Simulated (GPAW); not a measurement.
An input for GPAW 26.7.0 (RbCl (Fm-3m)):

```python
import json
import numpy as np
from gpaw.mpi import world
from gpaw.response.g0w0 import G0W0

gw = G0W0('full.gpw',
    filename='gw',
    kpts=[0],
    bands=(6, 10),
    ecut=100,
    nbands=159,
    integrate_gamma='WS',
    ppa=True)
gw.calculate()
res = {mode: {k: v for k, v in r.items() if k != 'sigma_eskwn'}
       for mode, r in gw.all_results.items()}

if world.rank == 0:
    with open('result.json', 'w') as f:
        json.dump(res, f, default=lambda x: x.tolist())
```

The database entry behind the starting cell differs from later determinations by our own check (about 0.5 % short), so it need not match the best structure at ambient conditions.

```sh
mpirun -n 4 gpaw python run.py
```

The stored states that it reads are on a 4×4×4 mesh. Symmetry: Fm-3m, No. 225, cubic system. The conventional cell has a = 6.548 Å, b = 6.548 Å, c = 6.548 Å, α = 90.00°, β = 90.00°, γ = 90.00°. Rb has 6 Cl at 3.27 Å nearest. Nearest to Cl lie 6 Rb at 3.27 Å. Farther neighbours and most contacts between anions are not listed.

Question: Estimate wall time and host memory on 4 MPI ranks of Arm Neoverse V1, shared host.

It took 34 s; on shared hardware allow 17 s to 68 s. Peak host memory was 1.2 GiB.

The screening grows as filled bands × empty bands × pairs of k points, times the square of the screening basis for the matrix.

[Paths, hosts, dates, memory and timing lines, banners, echoed tables and standing remarks are left out of the program output.]

[Logs are printed without paths, hosts, clocks, repeated set-up lines and the standing remarks that a program may print on its own settings, such as how far it seeks lower states.]

[Runs of the session that timed out or met a known fault of the program may be left out.]

[Hosts, paths, dates, database ids (printed as entryN), source tags and the programs' standing remarks are cut or masked in the printed files.]
